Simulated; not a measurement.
# Calculated records

### La3InB (Pm-3m): from the cell to its phonons

It takes space group Pm-3m (No. 221, cubic). The conventional cell has a = 5.247 Å, b = 5.247 Å, c = 5.247 Å, α = 90.00°, β = 90.00°, γ = 90.00°. La has 2 B at 2.62 Å and 8 La at 3.71 Å and 4 In at 3.71 Å nearest. Nearest to In lie 12 La at 3.71 Å. Nearest to B lie 6 La at 2.62 Å. Farther neighbours are not listed.

| Quantity | Value |
| --- | --- |
| method | DFT PBEsol, scalar-relativistic, plane waves, PAW; PAW set soft_1 |
| program | unnamed code |
| settings of one run | cutoff 420 eV, 8×8×8 k-mesh, 2×2×2 q-mesh, Methfessel-Paxton occupations, smearing width 0.2 eV, PAW set soft 1 |
| cost | 4 runs, 6 min in all on 4 threads of AMD EPYC 9B14 (Zen 4), shared host (the runs of this entry) |
| notes | The program’s warnings: vibrations at or below zero. With no gap, or one that is small against the smearing, the frequencies hang on the k mesh and the smearing, most of all near Kohn anomalies. The phonon runs are without spin polarisation, although the cell has an odd electron count. Spin-orbit coupling is left out, which can matter for the heavy elements here. The PAW files were made for PBE and serve the other functionals too. These are harmonic frequencies at zero temperature: anharmonic shifts, linewidths and thermal expansion are left out. |
| space group after relaxation (within 0.01 Å) | Pm-3m |
| volume per atom | 28.9 Å³ |
| electronic character | no gap on this mesh |
| highest optical mode at the zone centre (no LO-TO term) | 162 cm⁻¹ |
| lowest optical zone-centre mode | -118 cm⁻¹ |
| lowest mode on the q mesh (acoustic modes at Γ apart) | -118 cm⁻¹ |
| highest frequency on the path or at a solved wavevector | 410 cm⁻¹ |
| imaginary modes on the 2×2×2 q mesh | yes |

Modes are clearly imaginary (beyond 10i cm⁻¹) at 2 of the 4 irreducible wavevectors, most at Γ (118.0i cm⁻¹), so this structure is not a minimum of the energy. The optical modes at Γ span -118 to 162 cm⁻¹ (negative means imaginary).

[Hosts, paths, dates, database ids (printed as entryN), source tags and the programs' standing remarks are cut or masked in the printed files.]
